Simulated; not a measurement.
**Magnetic state of Fe in P-1, not its usual structure from several starts**

A self-consistent run ends on one state, which hangs on the start. Several orders of Fe in P-1, not its usual structure are therefore started and their energies compared.

Program: an electronic-structure code. Level of theory: PBEsol; plane-wave spin-polarised DFT, collinear, PAW, self-consistent single point; PAW set soft_1. Results are calculated unless marked as measured.

This is not the structure that Fe takes at ambient pressure and room temperature (bcc); it is a model or a phase of other conditions.

### 1. Set-up

It takes space group P-1 (No. 2, triclinic). Conventional cell: a = 2.415 Å, b = 2.647 Å, c = 4.273 Å, α = 89.96°, β = 89.90°, γ = 63.01°. Nearest to Fe lie 12 Fe at 2.42 to 2.69 Å.

Structure file:

```cif
data_structure
_symmetry_space_group_name_H-M 'P 1'
_symmetry_Int_Tables_number 1
_cell_length_a 2.4154
_cell_length_b 2.6470
_cell_length_c 4.2731
_cell_angle_alpha 89.958
_cell_angle_beta 89.903
_cell_angle_gamma 63.011
_cell_volume 24.34
loop_
_atom_site_label
_atom_site_type_symbol
_atom_site_fract_x
_atom_site_fract_y
_atom_site_fract_z
_atom_site_occupancy
Fe1 Fe 0.86300 0.77052 0.75000 1
Fe2 Fe 0.13700 0.22948 0.25000 1
```

### 2. Run 1 (ferro ++)

A self-consistent run from these starting moments shows which magnetic state they lead to.

All moments start parallel, the simplest order.

File input.yaml:

```yaml
crystal:
  lattice:
    - [2.4153734936, 0.0, 0.0]
    - [1.2012560615, 2.3586740141, 0.0]
    - [0.0072576999, -0.0001609533, 4.2730867543]
  atoms:
    - { symbol: Fe, position: [0.86300463, 0.77051534, 0.7500009], spin: 2.8 }
    - { symbol: Fe, position: [0.13699537, 0.22948466, 0.24999909], spin: 2.8 }
magnetization:
  spin_polarized: true
kpoints:
  mp_grid: { grid: [18, 16, 10] }
hamiltonian:
  xc: pbesol
  pseudopotentials: { kind: paw, paw: { folder: soft_1 }, xc_functional: pbe }
scf:
  occupations: { method: fermi_dirac, width: 0.1 }
  lower_state_search: "off"
checkpoint:
  write: ground.run
  compress: false
  write_wavefunctions: false
  write_every: 100000
```

Launch:

```bash
dft run input.yaml --threads 4 --pin off --max-ram 8192MiB --backend cpu --events-out ev --progress --plain --runs-dir out
```

Numbers of over 12 decimals in the logs are rounded to 6 here.

The log of the run:

```text
Engine: dft, aarch64-unknown-linux-gnu
Pseudopotentials: kind: paw
Pseudopotential: Fe, paw, valence charge 16, recommended cutoff 420 eV (normal), soft_1/Fe.paw
Functional definition: PBEsol
  exchange = pbesol_x
  correlation = pbesol_c
Crystal: 2 atoms, lattice volume = 24.344 Å³
Basis set: ecut = 420 eV, 467 PW (Γ)
Bands: 23, of which v1, the nominal top of the filled ones, is band 16 counted from 1 (15 counted from 0)
Symmetry: 2 space group operations
Space group: P-1 (ITA 2), of the structure as read, at distance tolerance 2.9e-5 Å
Magnetic group: BNS 2.4 (UNI 4), of the structure as read, at distance tolerance 2.9e-5 Å
k-points: 1444 of 2880
Non-local potential: Fe, projectors of the file, l = 0: 3, l = 1: 2, l = 2: 3, l = 3: 1
PAW form: soft (Blöchl's): semilocal exchange-correlation on the pseudo side does not see the compensation charge
PAW frozen core: Fe, regenerated for the run's functional, and the local potential with it (the file was generated under x = pbe(κ = 0.804, μ = 0.219515), c = pbe(β = 0.066725))
PAW one-centre angular grid: Fe, 590 points (default); XC on 64 Gauss nodes
Initial density: superposition of atomic densities (chi_scale 0.1, normalization cell)
Starting moments: Σ|m| = 5.6 μB on 2 of 2 sites
Initial wavefunctions: pseudopotential atomic-orbital guess
Functional: x = pbesol(κ = 0.804, μ = 0.123457), c = pbesol(β = 0.046)
iter 1 solved again at ethr=1.58e-3 eV; its pass at ethr=3.10e-3 eV (dr2=5.05e-1 eV) is discarded
SCF iter   1: F=—  HF=-8897.040101 eV  |F-HF|=—  |Δ(HF+E_count)|=         —  Δρ=4.34e-2 (↑4.34e-2 ↓3.08e-2)  dr2=5.06e-1  dr2_m=1.34e-1  M=5.024 μB ∫|m|=5.049 μB  β_m=0.30  ethr=1.58e-3  ⟨swp⟩=1.0  Hψ=326920  notcnv=0
preconditioner: auto → none  [metal: Δε(μ)=0.002 eV  Ē_g=8.361 eV  σ=0.100 eV  W_gap=0.00  n_scr=4 (ndim 8)  ℏωp=30.1 eV  f_vac=0.000  D(μ)=2.48/eV (n_scr^D=34)  sad-step TF]
SCF iter   2: F=—  HF=-8897.114537 eV  |F-HF|=—  |Δ(HF+E_count)|=   7.44e-2  Δρ=2.15e-2 (↑1.87e-2 ↓2.15e-2)  dr2=9.75e-2  dr2_m=5.42e-2  M=5.045 μB ∫|m|=5.093 μB  β_m=0.30  ethr=1.58e-3  ⟨swp⟩=2.3  Hψ=96860  notcnv=0
SCF iter   3: F=—  HF=-8897.164940 eV  |F-HF|=—  |Δ(HF+E_count)|=   5.04e-2  Δρ=1.45e-2 (↑9.24e-3 ↓1.45e-2)  dr2=1.09e-2  dr2_m=2.83e-2  M=5.043 μB ∫|m|=5.113 μB  β_m=1.00  ethr=3.05e-4  ⟨swp⟩=2.0  Hψ=88643  notcnv=0
SCF iter   4: F=—  HF=-8897.237572 eV  |F-HF|=—  |Δ(HF+E_count)|=   7.26e-2  Δρ=4.41e-3 (↑4.41e-3 ↓2.97e-3)  dr2=8.03e-4  dr2_m=2.69e-3  M=5.007 μB ∫|m|=5.144 μB  β_m=1.00  ethr=3.42e-5  ⟨swp⟩=2.0  Hψ=131712  notcnv=0  defer=25
SCF iter   5: F=—  HF=-8897.249259 eV  |F-HF|=—  |Δ(HF+E_count)|=   1.17e-2  Δρ=2.34e-3 (↑2.34e-3 ↓8.05e-4)  dr2=7.22e-4  dr2_m=3.62e-4  M=5.002 μB ∫|m|=5.159 μB  β_m=1.00  ethr=2.51e-6  ⟨swp⟩=2.0  Hψ=113623  notcnv=0  defer=25
SCF iter   6: F=—  HF=-8897.257355 eV  |F-HF|=—  |Δ(HF+E_count)|=   8.10e-3  Δρ=9.91e-4 (↑9.91e-4 ↓4.20e-4)  dr2=1.78e-4  dr2_m=6.84e-5  M=5.003 μB ∫|m|=5.165 μB  β_m=0.30  ethr=2.26e-6  ⟨swp⟩=2.0  Hψ=88393  notcnv=0  defer=25
Mixer restart at iter 6: flushing history
spin-set hold released at iteration 6 (site moments contracting): the magnetisation degrees of freedom join the quasi-Newton model from the next iteration; the mixer history was flushed
SCF iter   7: F=—  HF=-8897.262515 eV  |F-HF|=—  |Δ(HF+E_count)|=   5.16e-3  Δρ=7.54e-4 (↑7.54e-4 ↓5.60e-4)  dr2=4.21e-5  dr2_m=7.92e-5  M=5.005 μB ∫|m|=5.169 μB  β_m=0.65  ethr=5.56e-7  ⟨swp⟩=2.0  Hψ=92964  notcnv=0  defer=25
SCF iter   8: F=—  HF=-8897.267970 eV  |F-HF|=—  |Δ(HF+E_count)|=   5.45e-3  Δρ=1.20e-3 (↑1.20e-3 ↓3.19e-4)  dr2=2.44e-4  dr2_m=8.50e-5  M=5.014 μB ∫|m|=5.181 μB  β_m=0.62  ethr=1.31e-7  ⟨swp⟩=2.1  Hψ=116176  notcnv=0  defer=25
SCF iter   9: F=—  HF=-8897.267930 eV  |F-HF|=—  |Δ(HF+E_count)|=   3.93e-5  Δρ=5.52e-4 (↑1.75e-4 ↓5.52e-4)  dr2=6.68e-5  dr2_m=1.53e-5  M=5.012 μB ∫|m|=5.180 μB  β_m=0.67  ethr=1.31e-7  ⟨swp⟩=2.0  Hψ=116963  notcnv=0  defer=25
SCF iter  10: F=—  HF=-8897.267927 eV  |F-HF|=—  |Δ(HF+E_count)|=   3.47e-6  Δρ=1.73e-4 (↑9.79e-5 ↓1.73e-4)  dr2=9.05e-7  dr2_m=4.03e-6  M=5.013 μB ∫|m|=5.182 μB  β_m=0.83  ethr=1.31e-7  ⟨swp⟩=2.1  Hψ=88268  notcnv=0  defer=26
SCF iter  11: F=—  HF=-8897.267929 eV  |F-HF|=—  |Δ(HF+E_count)|=   1.79e-6  Δρ=4.55e-5 (↑4.55e-5 ↓4.11e-5)  dr2=1.04e-8  dr2_m=4.10e-7  M=5.014 μB ∫|m|=5.183 μB  β_m=0.92  ethr=3.13e-10  ⟨swp⟩=1.4  Hψ=195403  notcnv=0
SCF iter  12: F=-8897.267929 eV  HF=-8897.267929 eV  |F-HF|=3.06e-10  |Δ(HF+E_count)|=   1.31e-7  Δρ=7.07e-6 (↑5.49e-6 ↓7.07e-6)  dr2=1.98e-9  dr2_m=7.47e-9  M=5.014 μB ∫|m|=5.183 μB  ethr=3.24e-11  ⟨swp⟩=3.1  Hψ=165596  notcnv=0
SCF 1 converged in 12 iterations: F = -8897.267929 eV  dr2 = 1.98e-9
  greatest PAW one-centre occupation: 1.001 electrons in one spin orbital (limit 2), on the Fe atom at site 1 (counted from 0), in its partial waves of l = 1
SCF converged after 12 iterations
Magnetization: 5.0144 μB (18.5072 up, 13.4928 down)
Absolute magnetization: 5.1833 μB (∫|ρ↑−ρ↓|, with the PAW one-centre terms)
Spin contamination: 0.0751 ħ² per cell (⟨S²⟩ above its minimum at these occupations)
Per-site moments (μB) at R_I (Å): [(2.514585, 0.99634156611), (2.514585, 0.99634156611)]
Free energy (F): -8897.267929 eV
Harris-Foulkes:  -8897.267929 eV  (|F-HF|=3.06e-10)
Internal energy: -8897.193629 eV  (E = F + TS)
E sigma→0 (E₀):  -8897.230779 eV
Entropy (-TS):   -0.074300 eV (-37.150 meV/atom)
Fermi energy:    16.972676 eV
--- Per-component energies (eV) ---
  E_band       = -470.868476
  E_kinetic    = 658.092053
  E_local      = -4408.070246  (includes V_loc(G=0)·N_el)
  E_nonlocal   = 584.201647
  E_hartree    = 1812.964956
  E_xc         = -218.407960
  E_vxc        = -281.649397  (∫ρ·V_xc dr)
  E_paw        = -2702.263011  (= ΣΔE_a)
  E_vpaw       = -649.371680  (= ΣTr[D̂ρ^β])
  E_aug_tail   = -0.001858  (compensation charges beyond the density's cutoff)
  E_ewald      = -4624.067613
  E_core_change = 0.358404  (= ΣΔE_core)
  E_smearing   = -0.074300  (= −TS)
  E_closure    = 0.000000  (closes the sum)
  Σ components = -8897.267929   (vs F -8897.267929, Δ=0.00e0)
```

It took 22 s on 4 threads of Arm Neoverse V2, shared host; peak memory 1.2 GiB.

The column dr2 measures how far the density is from self-consistency, as an energy; F and HF (Harris–Foulkes) agree once it is small.

Site moment by atom:

```
atom  site moment (μB)
 Fe1              2.51
 Fe2              2.51
```

The run ends ferromagnetic, with moments up to 2.51 μB.

### 3. Run 2 (antiferro q=(1/2,1/2,1/2) +−+−)

Wavevectors q are in fractions of the reciprocal vectors of the first cell as typed.

Now an order with opposed moments, at the same cutoff and smearing.

This order needs a doubled cell of 4 atoms.

input.yaml, the sections that differ from step 2:

```yaml
crystal:
  lattice:
    - [4.8307469872, 0.0, 0.0]
    - [3.6166295551, 2.3586740141, 0.0]
    - [2.4226311935, -0.0001609533, 4.2730867543]
  atoms:
    - { symbol: Fe, position: [0.671244195, 0.77051534, 0.7500009], spin: 2.8 }
    - { symbol: Fe, position: [0.171244195, 0.77051534, 0.7500009], spin: -2.8 }
    - { symbol: Fe, position: [0.82875581, 0.22948466, 0.24999909], spin: 2.8 }
    - { symbol: Fe, position: [0.32875581, 0.22948466, 0.24999909], spin: -2.8 }
kpoints:
  mp_grid: { grid: [15, 16, 9] }
# magnetization, hamiltonian, scf, checkpoint: as in step 2
```

The log of the run:

```text
[...]
Crystal: 4 atoms, lattice volume = 48.688 Å³
Basis set: ecut = 420 eV, 951 PW (Γ)
Bands: 46, of which v1, the nominal top of the filled ones, is band 32 counted from 1 (31 counted from 0)
Symmetry: 2 space group operations
[...]
k-points: 1081 of 2160
[...]
Starting moments: Σ|m| = 11.2 μB on 4 of 4 sites
Starting magnetic order: antiferromagnet; a translation exchanges its spin sublattices: spin-degenerate at every k-point
[...]
SCF iter   1: F=—  HF=-17793.985847 eV  |F-HF|=—  |Δ(HF+E_count)|=         —  Δρ=6.44e-2 (↑6.44e-2 ↓6.44e-2)  dr2=1.86e0  dr2_m=1.20e0  M=0.000 μB ∫|m|=9.034 μB  β_m=0.30  ethr=2.89e-3  ⟨swp⟩=1.9  Hψ=218831  notcnv=0
[...]
spin=Collinear: Kerker preconditioning applied to the charge; magnetization (m = ρ↑ − ρ↓) channel mixes plain (no charge-response kernel on spin).
SCF iter   2: F=—  HF=-17793.901234 eV  |F-HF|=—  |Δ(HF+E_count)|=   8.46e-2  Δρ=3.96e-2 (↑3.96e-2 ↓3.96e-2)  dr2=3.02e-1  dr2_m=5.91e-1  M=0.000 μB ∫|m|=9.002 μB  β_m=0.30  ethr=2.89e-3  ⟨swp⟩=3.1  Hψ=80255  notcnv=0  defer=1
[...]
SCF iter  17: F=-17794.092589 eV  HF=-17794.092589 eV  |F-HF|=5.38e-9  |Δ(HF+E_count)|=   1.85e-8  Δρ=3.04e-6 (↑3.04e-6 ↓3.04e-6)  dr2=5.17e-9  dr2_m=7.43e-10  M=0.000 μB ∫|m|=8.165 μB  ethr=1.15e-10  ⟨swp⟩=1.0  Hψ=119886  notcnv=0
SCF 1 converged in 17 iterations: F = -17794.092589 eV  dr2 = 5.17e-9
[...]
SCF converged after 17 iterations
an eigenvalue changed by more than its tolerance at an iteration that met the thresholds in force, so the SCF went on 1 time: the last check found none over its tolerance
Magnetization: 0.0000 μB (32.0000 up, 32.0000 down)
Absolute magnetization: 8.1647 μB (∫|ρ↑−ρ↓|, with the PAW one-centre terms)
[...]
Per-site moments (μB) at R_I (Å): [(1.958787, 0.996342), (-1.958787, 0.996342), (1.958787, 0.996342), (-1.958787, 0.996342)]
Free energy (F): -17794.092589 eV
[...]
Internal energy: -17793.886111 eV  (E = F + TS)
E sigma→0 (E₀):  -17793.989350 eV
Entropy (-TS):   -0.206479 eV (-51.620 meV/atom)
Fermi energy:    17.067758 eV
[...]
```

Wall time 52 s (4 threads); peak memory 2.5 GiB; 3.4 min of CPU time.

Site moment by atom:

```
atom  site moment (μB)
 Fe1              1.96
 Fe2             -1.96
 Fe3              1.96
 Fe4             -1.96
```

The run ends antiferromagnetic, with moments up to 1.96 μB, 111 meV an atom above the first run in free energy.

### 4. Start 3: antiferro +−

A self-consistent run from these starting moments shows which magnetic state they lead to.

input.yaml, the sections that differ from step 3:

```yaml
crystal:
  lattice:
    - [2.4153734936, 0.0, 0.0]
    - [1.2012560615, 2.3586740141, 0.0]
    - [0.0072576999, -0.0001609533, 4.2730867543]
  atoms:
    - { symbol: Fe, position: [0.86300463, 0.77051534, 0.7500009], spin: 2.8 }
    - { symbol: Fe, position: [0.13699537, 0.22948466, 0.24999909], spin: -2.8 }
kpoints:
  mp_grid: { grid: [18, 16, 10] }
# magnetization, hamiltonian, scf, checkpoint: as in step 3
```

The log of the run:

```text
[...]
Crystal: 2 atoms, lattice volume = 24.344 Å³
Basis set: ecut = 420 eV, 467 PW (Γ)
Bands: 23, of which v1, the nominal top of the filled ones, is band 16 counted from 1 (15 counted from 0)
Symmetry: 1 space group operations
[...]
k-points: 1444 of 2880 (time reversal used)
[...]
Starting moments: Σ|m| = 5.6 μB on 2 of 2 sites
[...]
Magnetization: -0.0000 μB (16.0000 up, 16.0000 down)
Absolute magnetization: 4.2276 μB (∫|ρ↑−ρ↓|, with the PAW one-centre terms)
[...]
Per-site moments (μB) at R_I (Å): [(2.038992, 0.99634156611), (-2.039013, 0.99634156611)]
Free energy (F): -8897.125136 eV
[...]
Internal energy: -8897.030239 eV  (E = F + TS)
E sigma→0 (E₀):  -8897.077687 eV
Entropy (-TS):   -0.094897 eV (-47.448 meV/atom)
Fermi energy:    16.991948 eV
[...]
[key lines of the parts left out:]
SCF converged after 17 iterations
```

Wall time 55 s (4 threads); peak memory 1.6 GiB.

Site moment by atom:

```
atom  site moment (μB)
 Fe1              2.04
 Fe2             -2.04
```

The run ends antiferromagnetic, with moments up to 2.04 μB, 71.4 meV an atom above the first run in free energy.

### 5. Start 4: antiferro q=(0,1/2,1/2) +−−+

This order needs a doubled cell of 4 atoms.

input.yaml, the sections that differ from step 4:

```yaml
crystal:
  lattice:
    - [2.4153734936, 0.0, 0.0]
    - [2.402512123, 4.7173480282, 0.0]
    - [1.2085137614, 2.3585130608, 4.2730867543]
  atoms:
    - { symbol: Fe, position: [0.86300463, 0.01025722, 0.7500009], spin: 2.8 }
    - { symbol: Fe, position: [0.86300463, 0.51025722, 0.7500009], spin: -2.8 }
    - { symbol: Fe, position: [0.13699537, 0.989742785, 0.24999909], spin: -2.8 }
    - { symbol: Fe, position: [0.13699537, 0.489742785, 0.24999909], spin: 2.8 }
kpoints:
  mp_grid: { grid: [18, 9, 9] }
# magnetization, hamiltonian, scf, checkpoint: as in step 4
```

The log of the run:

```text
[...]
Crystal: 4 atoms, lattice volume = 48.688 Å³
Basis set: ecut = 420 eV, 927 PW (Γ)
Bands: 46, of which v1, the nominal top of the filled ones, is band 32 counted from 1 (31 counted from 0)
Symmetry: 2 space group operations
[...]
k-points: 730 of 1458
[...]
Starting moments: Σ|m| = 11.2 μB on 4 of 4 sites
[...]
Absolute magnetization: 8.4831 μB (∫|ρ↑−ρ↓|, with the PAW one-centre terms)
[...]
Per-site moments (μB) at R_I (Å): [(2.035254, 0.99634156611), (-2.035254, 0.99634156611), (-2.035254, 0.99634156611), (2.035254, 0.99634156611)]
Free energy (F): -17794.327557 eV
[...]
Internal energy: -17794.148469 eV  (E = F + TS)
E sigma→0 (E₀):  -17794.238013 eV
Entropy (-TS):   -0.179088 eV (-44.772 meV/atom)
Fermi energy:    17.027050 eV
[...]
[key lines of the parts left out:]
SCF converged after 16 iterations
Magnetization: 0.0000 μB (32.0000 up, 32.0000 down)
```

Elapsed: 28 s, on 4 threads; peak memory 1.8 GiB; 1.9 min of CPU time.

The run ends antiferromagnetic, with moments up to 2.04 μB, 52.1 meV an atom above the first run in free energy.

### 6. Run 5 (antiferro q=(0,0,1/2) +−+−)

The cell is doubled to 4 atoms to hold this order.

This run holds the same structure in another cell (b 5.294 → 2.647 Å, c 5.028 → 8.546 Å, α 58.2 → 90.0°, β 76.1 → 89.9°).

input.yaml, the sections that differ from step 5:

```yaml
crystal:
  lattice:
    - [2.4153734936, 0.0, 0.0]
    - [1.2012560615, 2.3586740141, 0.0]
    - [0.0145153998, -0.0003219066, 8.5461735086]
  atoms:
    - { symbol: Fe, position: [0.86300463, 0.77051534, 0.37500045], spin: 2.8 }
    - { symbol: Fe, position: [0.86300463, 0.77051534, 0.87500045], spin: -2.8 }
    - { symbol: Fe, position: [0.13699537, 0.22948466, 0.124999545], spin: 2.8 }
    - { symbol: Fe, position: [0.13699537, 0.22948466, 0.624999545], spin: -2.8 }
kpoints:
  mp_grid: { grid: [18, 16, 5] }
# magnetization, hamiltonian, scf, checkpoint: as in step 5
```

The log of the run:

```text
[...]
Crystal: 4 atoms, lattice volume = 48.688 Å³
Basis set: ecut = 420 eV, 945 PW (Γ)
Bands: 46, of which v1, the nominal top of the filled ones, is band 32 counted from 1 (31 counted from 0)
Symmetry: 2 space group operations
[...]
k-points: 722 of 1440
[...]
Starting moments: Σ|m| = 11.2 μB on 4 of 4 sites
[...]
Absolute magnetization: 9.1285 μB (∫|ρ↑−ρ↓|, with the PAW one-centre terms)
[...]
Per-site moments (μB) at R_I (Å): [(2.202716, 0.99634156611), (-2.202716, 0.99634156611), (2.202716, 0.99634156611), (-2.202716, 0.99634156611)]
Free energy (F): -17794.444862 eV
[...]
Internal energy: -17794.251172 eV  (E = F + TS)
E sigma→0 (E₀):  -17794.348017 eV
Entropy (-TS):   -0.193690 eV (-48.423 meV/atom)
Fermi energy:    17.024227 eV
[...]
[key lines of the parts left out:]
SCF converged after 15 iterations
Magnetization: 0.0000 μB (32.0000 up, 32.0000 down)
```

The job ended after 26 s (4 threads; peak memory 1.8 GiB).

The run ends antiferromagnetic, with moments up to 2.20 μB, 22.7 meV an atom above the first run in free energy.

### 7. The states side by side

Lowest of the starts tried; no proof of the ground state. Ranking, by row:

```
                   typed order        final state  order kept  energy over the lowest (meV an atom)  energy (meV a magnetic atom)  largest moment (μB)  net moment (μB a cell)  atoms
                      ferro ++      ferromagnetic         yes                                     0                             0                2.515                   5.014      2
    antiferro q=(0,0,1/2) +-+-  antiferromagnetic         yes                                 22.75                         22.75                2.203                       0      4
  antiferro q=(0,1/2,1/2) +--+  antiferromagnetic         yes                                 52.08                         52.08                2.035                       0      4
                  antiferro +-  antiferromagnetic         yes                                  71.4                          71.4                2.039                       0      2
antiferro q=(1/2,1/2,1/2) +-+-  antiferromagnetic         yes                                 110.8                         110.8                1.959                       0      4
```

### 8. Outcome

| Quantity | Value |
| --- | --- |
| lowest state found | ferromagnetic (typed ferro ++) |
| largest site moment in that state | 2.51 μB |
| net moment a cell in that state | 5.01 μB |
| next state | antiferromagnetic, 22.7 meV a magnetic atom higher |

Of the runs that finished, the ferromagnetic state from the start «ferro ++» lies lowest, with moments up to 2.51 μB, 23 meV a magnetic atom below the next, an antiferromagnetic state. These are free energies at a smearing of 0.1 eV.

To bear in mind: The k meshes of the cells are not all equivalent, which blurs small differences. Only free energies at a smearing of 0.1 eV are compared; with states at the Fermi level the differences shift at zero width. Only the starts of this study were tried, which is no proof of the ground state: further patterns and wavevectors are not in the ranking. The cell is a computed entry of a database, at its computed volume; whether it is the phase that this substance takes at low temperature was not checked, so the results belong to this structure alone. The program's own search for lower states was off in the run that this rests on.

[Logs and program files are shortened in this print: banners, set-up blocks, solver, clock and traceback lines can be left out without a mark of their own.]

[Logs are printed without paths, hosts, clocks, repeated set-up lines and the standing remarks that a program may print on its own settings, such as how far it seeks lower states.]

[Hosts, paths, dates, database ids (printed as entryN), source tags and the programs' standing remarks are cut or masked in the printed files.]

[Where a cell is said to come from a database of computed structures, the database is the Materials Project.]
